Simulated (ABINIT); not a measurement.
# CaF2 (Fluorite): G0W0 with ABINIT, start to end, part 2 of 3

How does a plane-wave GW calculation on CaF2 (Fluorite) run from the first input to the gap?

ABINIT 10.8.3; PBE and many-body steps on it, plane waves. Known limits of the many-body steps: not at the basis limit; coarse k mesh.

So far. Step 2 (Ground state): The gap is indirect, with the least direct gap 0.25 eV higher.

### 3. Bands along the symmetry lines

Level of this step: DFT, PBE, plane waves, norm-conserving pseudopotentials (ABINIT).

The cheap functional maps the bands first; the places of the edges decide which points the dearer methods must see.

run.abi reads:

```
acell 3*1.0 Angstrom
rprim 
  -0.000000000000 2.731000000000 2.731000000000
  2.731000000000 0.000000000000 2.731000000000
  2.731000000000 2.731000000000 -0.000000000000
ntypat 2
znucl 20 9
natom 3
typat 1 2 2
xred 
  0.000000000000 0.000000000000 0.000000000000
  0.250000000000 0.250000000000 0.250000000000
  0.750000000000 0.750000000000 0.750000000000
pp_dirpath "pseudos"
pseudos "Ca.upf, F.upf"
ecut 36
iscf -2
irdden 1
kptopt 0
nkpt 50
kpt 
  0.00000000 0.00000000 0.00000000
  0.06250000 0.00000000 0.06250000
  0.12500000 0.00000000 0.12500000
  0.18750000 0.00000000 0.18750000
  0.25000000 0.00000000 0.25000000
  0.31250000 0.00000000 0.31250000
  0.37500000 0.00000000 0.37500000
  0.43750000 0.00000000 0.43750000
  0.50000000 0.00000000 0.50000000
  0.51562500 0.03125000 0.51562500
  0.53125000 0.06250000 0.53125000
  0.54687500 0.09375000 0.54687500
  0.56250000 0.12500000 0.56250000
  0.57812500 0.15625000 0.57812500
  0.59375000 0.18750000 0.59375000
  0.60937500 0.21875000 0.60937500
  0.62500000 0.25000000 0.62500000
  0.37500000 0.37500000 0.75000000
  0.32812500 0.32812500 0.65625000
  0.28125000 0.28125000 0.56250000
  0.23437500 0.23437500 0.46875000
  0.18750000 0.18750000 0.37500000
  0.14062500 0.14062500 0.28125000
  0.09375000 0.09375000 0.18750000
  0.04687500 0.04687500 0.09375000
  0.00000000 0.00000000 0.00000000
  0.06250000 0.06250000 0.06250000
  0.12500000 0.12500000 0.12500000
  0.18750000 0.18750000 0.18750000
  0.25000000 0.25000000 0.25000000
  0.31250000 0.31250000 0.31250000
  0.37500000 0.37500000 0.37500000
  0.43750000 0.43750000 0.43750000
  0.50000000 0.50000000 0.50000000
  0.50000000 0.46875000 0.53125000
  0.50000000 0.43750000 0.56250000
  0.50000000 0.40625000 0.59375000
  0.50000000 0.37500000 0.62500000
  0.50000000 0.34375000 0.65625000
  0.50000000 0.31250000 0.68750000
  0.50000000 0.28125000 0.71875000
  0.50000000 0.25000000 0.75000000
  0.50000000 0.21875000 0.71875000
  0.50000000 0.18750000 0.68750000
  0.50000000 0.15625000 0.65625000
  0.50000000 0.12500000 0.62500000
  0.50000000 0.09375000 0.59375000
  0.50000000 0.06250000 0.56250000
  0.50000000 0.03125000 0.53125000
  0.50000000 0.00000000 0.50000000
istwfk *1
nband 19
nbdbuf 2
tolwfr 1e-08
nstep 40
prtwf 0
prtvol 0
indata_prefix "in"
outdata_prefix "out"
tmpdata_prefix "tmp"
```

Command:

```bash
OMP_NUM_THREADS=1 mpirun -n 8 abinit run.abi > log
```

Numbers of over 12 decimals in the logs are rounded to 6 here.

What it wrote:

```text
.Version 10.8.3 of ABINIT. v10.8.2 released Aug 2026.

 Symmetries : space group Fm -3 m (#225); Bravais cF (face-center cubic)
[... echo of the input left out ...]
== DATASET  1 ==================================================================
-   mpi_nproc: 8, omp_nthreads: 1 (-1 if OMP is not activated)

--- !DatasetInfo
iteration_state: {dtset: 1, }
dimensions: {natom: 3, nkpt: 50, mband: 19, nsppol: 1, nspinor: 1, nspden: 1, mpw: 2874, }
cutoff_energies: {ecut:  36.0, pawecutdg:  -1.0, }
electrons: {nelect:   2.40000000E+01, charge:   0.00000000E+00, occopt:   1.00000000E+00, tsmear:   1.00000000E-02, }

 Real(R)+Recip(G) space primitive vectors, cartesian coordinates (Bohr,Bohr^-1):
 R(1)=  0.0000000  5.1608420  5.1608420  G(1)= -0.0968834  0.0968834  0.0968834
 R(2)=  5.1608420  0.0000000  5.1608420  G(2)=  0.0968834 -0.0968834  0.0968834
 R(3)=  5.1608420  5.1608420  0.0000000  G(3)=  0.0968834  0.0968834 -0.0968834
 Unit cell volume ucvol=  2.7491073E+02 bohr^3
 Angles (23,13,12)=  6.00000000E+01  6.00000000E+01  6.00000000E+01 degrees

 getcut: wavevector=  0.0000  0.0000  0.0000  ngfft=  40  40  40
         ecut(hartree)=     36.000   => boxcut(ratio)=   2.02912

--- Pseudopotential description ------------------------------------------------
- Ca Generated using ONCVPSP code by D. R. Hamann
- 20.00000  10.00000  171031                  znucl, zion, pspdat
12 -101130 2 -1 1766                          pspcod,pspxc,lmax,lloc,mmax
     nproj     2     2     2
  pspatm : epsatm=   12.33471919
         --- l  ekb(1:nproj) -->
             0   10.063789    0.972391
             1    3.049878    0.471799
             2   -3.406671   -1.078890
 pspatm: atomic psp has been read  and splines computed

- F Generated using ONCVPSP code by D. R. Hamann
-  9.00000   7.00000  171031                  znucl, zion, pspdat
12 -101130 2 -1 832                           pspcod,pspxc,lmax,lloc,mmax
     nproj     2     2     1
  pspatm : epsatm=    4.87625608
         --- l  ekb(1:nproj) -->
[...]
2   -2.441503
 pspatm: atomic psp has been read  and splines computed

--------------------------------------------------------------------------------

================================================================================
 prteigrs : about to open file out_EIG
 Non-SCF case, kpt    1 (  0.00000  0.00000  0.00000), residuals and eigenvalues=
  1.90E-09  6.74E-09  7.42E-09  1.22E-09  2.24E-09  4.17E-09  2.64E-09  3.02E-09
  2.39E-09  3.12E-09  6.04E-09  6.53E-09  9.95E-10  5.94E-09  8.03E-09  9.79E-09
[...]
-1.2797E+00 -6.8522E-01 -6.5691E-01 -5.7890E-01 -5.7890E-01 -5.7890E-01
 -3.2367E-02 -3.2367E-02 -3.2367E-02  3.5160E-02  3.5160E-02  3.5160E-02
  3.1390E-01  3.8217E-01  3.8217E-01  4.5720E-01  4.5720E-01  4.5720E-01
  6.6866E-01
 Non-SCF case, kpt    2 (  0.06250  0.00000  0.06250), residuals and eigenvalues=
  7.73E-09  6.58E-09  4.58E-09  1.60E-09  7.62E-09  2.50E-09  1.93E-09  3.07E-09
[...]
6.6486E-01
 Non-SCF case, kpt    3 (  0.12500  0.00000  0.12500), residuals and eigenvalues=
[...]
6.5618E-01
[...]
Non-SCF case, kpt   49 (  0.50000  0.03125  0.53125), residuals and eigenvalues=
[...]
5.8984E-01
 Non-SCF case, kpt   50 (  0.50000  0.00000  0.50000), residuals and eigenvalues=
[...]
-5.4144E-02 -1.5724E-02 -1.5724E-02  3.1282E-02  3.1282E-02  4.4449E-02
  3.4376E-01  3.9508E-01  4.1553E-01  4.4421E-01  4.4421E-01  5.3467E-01
  5.9030E-01

--- !ResultsGS
iteration_state: {dtset: 1, }
comment   : Summary of ground state results
lattice_vectors:
- [ -0.0000000,   5.1608420,   5.1608420, ]
- [  5.1608420,   0.0000000,   5.1608420, ]
- [  5.1608420,   5.1608420,  -0.0000000, ]
lattice_lengths: [   7.29853,    7.29853,    7.29853, ]
lattice_angles: [ 60.000,  60.000,  60.000, ] # degrees, (23, 13, 12)
lattice_volume:   2.7491073E+02
convergence: {deltae:  0.000E+00, res2:  0.000E+00, residm:  9.965E-09, diffor:  0.000E+00, }
etotal    :  -8.82847361E+01
entropy   :   0.00000000E+00
fermie    :   4.44485800E-02
cartesian_stress_tensor: null
pressure_GPa: null
xred      :
- [  0.0000E+00,   0.0000E+00,   0.0000E+00, Ca]
- [  2.5000E-01,   2.5000E-01,   2.5000E-01,  F]
- [  7.5000E-01,   7.5000E-01,   7.5000E-01,  F]
cartesian_forces: null
force_length_stats: {min: null, max: null, mean: null, }

 Integrated electronic density in atomic spheres:
 ------------------------------------------------
 Atom  Sphere_radius  Integrated_density
[...]
================================================================================

 ----iterations are completed or convergence reached----

 Mean square residual over all n,k,spin=   51.124E-10; max=  99.648E-10
 reduced coordinates (array xred) for    3 atoms
[...]
cartesian coordinates (angstrom) at end:
    1      0.000000     0.000000     0.000000
    2      1.365500     1.365500     1.365500
    3      4.096500     4.096500     4.096500
 length scales=  1.889726125908  1.889726125908  1.889726125908 bohr
              =  1.000000000000  1.000000000000  1.000000000000 angstroms
 prteigrs : about to open file out_EIG
 Eigenvalues (hartree) for nkpt=  50  k points:
 kpt#   1, nband= 19, wtk=  1.00000, kpt=  0.0000  0.0000  0.0000 (reduced coord)
[...]
kpt#   2, nband= 19, wtk=  1.00000, kpt=  0.0625  0.0000  0.0625 (reduced coord)
[...]
kpt#   3, nband= 19, wtk=  1.00000, kpt=  0.1250  0.0000  0.1250 (reduced coord)
[...]
kpt#  49, nband= 19, wtk=  1.00000, kpt=  0.5000  0.0313  0.5313 (reduced coord)
[...]
0.44424    0.53686    0.58984
 kpt#  50, nband= 19, wtk=  1.00000, kpt=  0.5000  0.0000  0.5000 (reduced coord)
  -1.27807   -0.69775   -0.66805   -0.58268   -0.58268   -0.55409   -0.05414   -0.01572
  -0.01572    0.03128    0.03128    0.04445    0.34376    0.39508    0.41553    0.44421
   0.44421    0.53467    0.59030

== END DATASET(S) ==============================================================
================================================================================

 -outvars: echo values of variables after computation  --------
            nband          19
             nkpt          50
          spgroup         225
 [... the other variables as echoed above ...]

 Calculation completed.
```

Run time: 5.7 s. Hardware: 8 MPI ranks of Intel Xeon 6975P-C (Granite Rapids), shared host; peak memory 0.62 GiB; 43 s of CPU time.

Numbers from this step:

| Quantity | Value |
| --- | --- |
| gap | 7.332 eV |
| k of the valence top | 0.5, 0, 0.5 |
| k of the conduction bottom | 0, 0, 0 |
| least direct gap | 7.585 eV |

The gap is 7.332 eV, as in the run before at this level.

Electronic bands along the path, in eV, zero at the top of the highest filled band:

| point | band 9 | band 10 | band 11 | band 12 | band 13 | band 14 | band 15 | band 16 |
| --- | --- | --- | --- | --- | --- | --- | --- | --- |
| Γ | -2.09 | -0.25 | -0.25 | -0.25 | 7.33 | 9.19 | 9.19 | 11.23 |
| halfway | -1.60 | -1.13 | -0.25 | -0.25 | 8.63 | 9.51 | 9.61 | 10.51 |
| X | -1.64 | -0.36 | -0.36 | 0.00 | 8.14 | 9.54 | 10.10 | 10.88 |
| halfway | -1.60 | -0.43 | -0.38 | -0.02 | 8.22 | 9.59 | 10.02 | 10.67 |
| U | -1.49 | -0.64 | -0.44 | -0.10 | 8.40 | 9.73 | 9.83 | 10.36 |
| jump to K | -1.49 | -0.64 | -0.44 | -0.10 | 8.40 | 9.73 | 9.83 | 10.36 |
| halfway | -1.33 | -1.17 | -0.80 | -0.22 | 8.82 | 9.29 | 9.58 | 10.57 |
| Γ | -2.09 | -0.25 | -0.25 | -0.25 | 7.33 | 9.19 | 9.19 | 11.23 |
| halfway | -1.67 | -0.81 | -0.50 | -0.50 | 8.63 | 9.30 | 9.30 | 10.85 |
| L | -1.28 | -1.23 | -0.83 | -0.83 | 9.40 | 9.40 | 9.77 | 10.77 |
| halfway | -1.26 | -0.96 | -0.49 | -0.42 | 8.75 | 9.58 | 9.88 | 10.33 |
| W | -1.03 | -1.03 | -0.27 | -0.09 | 8.47 | 9.76 | 9.95 | 9.95 |
| halfway | -1.47 | -0.56 | -0.32 | -0.04 | 8.29 | 9.64 | 9.95 | 10.48 |
| X | -1.64 | -0.36 | -0.36 | 0.00 | 8.14 | 9.54 | 10.10 | 10.88 |

### 4. Empty states on the mesh, 4×4×4 mesh, 126 bands

The sums over transitions need many empty states on a uniform mesh; this step solves for them.

run.abi reads:

```
acell 3*1.0 Angstrom
rprim 
  -0.000000000000 2.731000000000 2.731000000000
  2.731000000000 0.000000000000 2.731000000000
  2.731000000000 2.731000000000 -0.000000000000
ntypat 2
znucl 20 9
natom 3
typat 1 2 2
xred 
  0.000000000000 0.000000000000 0.000000000000
  0.250000000000 0.250000000000 0.250000000000
  0.750000000000 0.750000000000 0.750000000000
pp_dirpath "pseudos"
pseudos "Ca.upf, F.upf"
ecut 36
ngkpt 4 4 4
nshiftk 1
shiftk 0 0 0
kptopt 1
chksymbreak 0
irdden 1
istwfk *1
nband 126
prtvol 0
optdriver 6
gwr_task "HDIAGO"
paral_kgb 0
occopt 1
indata_prefix "in"
outdata_prefix "out"
tmpdata_prefix "tmp"
```

What it wrote:

```text
[banner, memory and clock lines left out]
.Version 10.8.3 of ABINIT. v10.8.2 released Aug 2026.

 Symmetries : space group Fm -3 m (#225); Bravais cF (face-center cubic)
[... echo of the input left out ...]
== DATASET  1 ==================================================================
-   mpi_nproc: 8, omp_nthreads: 1 (-1 if OMP is not activated)

--- !DatasetInfo
iteration_state: {dtset: 1, }
dimensions: {natom: 3, nkpt: 8, mband: 126, nsppol: 1, nspinor: 1, nspden: 1, mpw: 2874, }
cutoff_energies: {ecut:  36.0, pawecutdg:  -1.0, }
electrons: {nelect:   2.40000000E+01, charge:   0.00000000E+00, occopt:   1.00000000E+00, tsmear:   1.00000000E-02, }

.Using double precision arithmetic; gwpc =  8

- Reading GS density from: in_DEN

--- Pseudopotential description ------------------------------------------------
- Ca Generated using ONCVPSP code by D. R. Hamann
- 20.00000  10.00000  171031                  znucl, zion, pspdat
12 -101130 2 -1 1766                          pspcod,pspxc,lmax,lloc,mmax
     nproj     2     2     2
  pspatm : epsatm=   12.33471919
         --- l  ekb(1:nproj) -->
             0   10.063789    0.972391
             1    3.049878    0.471799
             2   -3.406671   -1.078890
 pspatm: atomic psp has been read  and splines computed

- F Generated using ONCVPSP code by D. R. Hamann
-  9.00000   7.00000  171031                  znucl, zion, pspdat
12 -101130 2 -1 832                           pspcod,pspxc,lmax,lloc,mmax
     nproj     2     2     1
  pspatm : epsatm=    4.87625608
         --- l  ekb(1:nproj) -->
             0    6.519403    1.070094
             1   -3.955629   -1.291931
             2   -2.441503
 pspatm: atomic psp has been read  and splines computed

   5.30093553E+02                                ecore*ucvol(ha*bohr**3)

 Total charge density [el/Bohr^3]
)     Maximum=    1.4530E+00  at reduced coord.    0.7500    0.7750    0.8000
)     Minimum=    9.0567E-04  at reduced coord.    0.5000    0.5000    0.5000
   Integrated=    2.4000E+01

 === KS gaps after direct diagonalization ===
 Indirect band gap semiconductor
 Fundamental gap:     7.332 (eV)
   VBM:     1.210 (eV) at k: [ 5.0000E-01,  5.0000E-01,  0.0000E+00]
   CBM:     8.542 (eV) at k: [ 0.0000E+00,  0.0000E+00,  0.0000E+00]
 Direct gap:         7.585 (eV) at k: [ 0.0000E+00,  0.0000E+00,  0.0000E+00]

== END DATASET(S) ==============================================================

 -outvars: echo values of variables after computation  --------
           etotal      0.0000000000E+00
            nband         126
             nkpt           8
          spgroup         225
 [... the other variables as echoed above ...]

 Calculation completed.
```

Elapsed: 13 s, on 8 MPI ranks; peak memory 4 GiB; 1.7 min of CPU time.

Numbers from this step:

* gap: 7.332 eV
* k of the valence top: 0.5, 0.5, 0
* k of the conduction bottom: 0, 0, 0
* least direct gap: 7.585 eV
* k points computed: 8
* lowest point of the top converged band, above the valence top: 99.7448 eV

On this mesh the gap is 7.332 eV.

### 5. Screening, 4×4×4 mesh, 118 bands, screening to 163.3 eV

The RPA dielectric matrix is built and inverted for each q.

This step: RPA screening on PBE, plane waves, norm-conserving pseudopotentials.

Edit run.abi of step 4 so:

```diff
@@ -21,10 +21,11 @@
 chksymbreak 0
-irdden 1
 istwfk *1
-nband 126
-prtvol 0
-optdriver 6
-gwr_task "HDIAGO"
-paral_kgb 0
 occopt 1
+irdwfk 1
+optdriver 3
+nband 118
+ecuteps 6
+inclvkb 2
+awtr 1
+symchi 1
 indata_prefix "in"
```

What it wrote:

```text
.Version 10.8.3 of ABINIT. v10.8.2 released Aug 2026.

 Symmetries : space group Fm -3 m (#225); Bravais cF (face-center cubic)
[... echo of the input left out ...]
== DATASET  1 ==================================================================
-   mpi_nproc: 8, omp_nthreads: 1 (-1 if OMP is not activated)

--- !DatasetInfo
iteration_state: {dtset: 1, }
dimensions: {natom: 3, nkpt: 8, mband: 118, nsppol: 1, nspinor: 1, nspden: 1, mpw: 2874, }
cutoff_energies: {ecut:  36.0, pawecutdg:  -1.0, }
electrons: {nelect:   2.40000000E+01, charge:   0.00000000E+00, occopt:   1.00000000E+00, tsmear:   1.00000000E-02, }

 SCREENING: Calculation of the susceptibility and dielectric matrices

 Based on a program developped by R.W. Godby, V. Olevano, G. Onida, and L. Reining.
 Incorporated in ABINIT by V. Olevano, G.-M. Rignanese, and M. Torrent.
.Using double precision arithmetic ; gwpc =  8

[... cell and pseudopotentials left out ...]
--------------------------------------------------------------------------------

 ==== K-mesh for the wavefunctions ====
 Number of points in the irreducible wedge :     8
[... list of points left out ...]
 Together with 48 symmetry operations and time-reversal symmetry
 yields    64 points in the full Brillouin Zone.

 ==== Q-mesh for the screening function ====
 Number of points in the irreducible wedge :     8
[... list of points left out ...]
 Together with 48 symmetry operations and time-reversal symmetry
 yields    64 points in the full Brillouin Zone.

 setmesh: FFT mesh size selected  =    27x   27x   27
          total number of points  =        19683

 vcoul_init : cutoff-mode = AUXILIARY_FUNCTION
 q-points for optical limit:   1
     1)      0.000010    0.000020    0.000030

- screening: taking advantage of time-reversal symmetry
- Maximum band index for partially occupied states nbvw = 12
- Remaining bands to be divided among processors   nbcw = 106
- Number of bands treated by each node ~13

 Number of electrons calculated from density =   24.0000; Expected =   24.0000
 average of density, n =  0.087301
 r_s =    1.3984
 omega_plasma =   28.5013 [eV]

 calculating chi0 at frequencies [eV] :
  1    0.000000E+00    0.000000E+00
  2    0.000000E+00    2.850135E+01

--------------------------------------------------------------------------------
  q-point number  1        q = ( 0.000000, 0.000000, 0.000000) [r.l.u.]
--------------------------------------------------------------------------------
[... chi0 elements left out ...]
 For q-point:  0.000010 0.000020 0.000030
  dielectric constant =   2.1804
  dielectric constant without local fields =   2.3621

  Average fulfillment of the sum rule on Im[epsilon] for q-point    1 :     66.19  [%]
[... wings left out ...]
  q-point number  2        q = ( 0.250000, 0.000000, 0.000000) [r.l.u.]
--------------------------------------------------------------------------------
[... chi0 elements left out ...]
  Average fulfillment of the sum rule on Im[epsilon] for q-point    2 :     75.32  [%]

 [... 6 further q-points ...]
```

Run time: 11 s. Hardware: 8 MPI ranks; peak memory 1.4 GiB; 85 s of CPU time.

Numbers from this step:

```yaml
eps_infinity_with_local_fields_on_this_mesh_along_the_program_s_q_direction: 2.180
the_same_without_local_fields: 2.362
plasma_frequency: 28.50 eV
plane_waves_in_the_screening_matrix: 181
```

Local fields lower ε∞ by 8 %. On a Γ-centred mesh this coarse the value itself is usually too large, while a short band sum pulls it down.

(Continued in part 3 of 3.)

[Paths, hosts, dates, memory and timing lines, banners, echoed tables and standing remarks are left out of the program output.]

[Logs are printed without paths, hosts, clocks, repeated set-up lines and the standing remarks that a program may print on its own settings, such as how far it seeks lower states.]

[Runs of the session that timed out or met a known fault of the program may be left out.]

[Hosts, paths, dates, database ids (printed as entryN), source tags and the programs' standing remarks are cut or masked in the printed files.]

[G0W0 gaps are taken among the corrected bands and points alone; a level outside them can change the order at an edge.]

[Where the unnamed code stands beside ABINIT at settings called matched, ABINIT's density can come from a denser mesh and the files from another edition; pairs whose starting gaps differed by over 0.03 eV were left out, so agreement reads better than it is.]
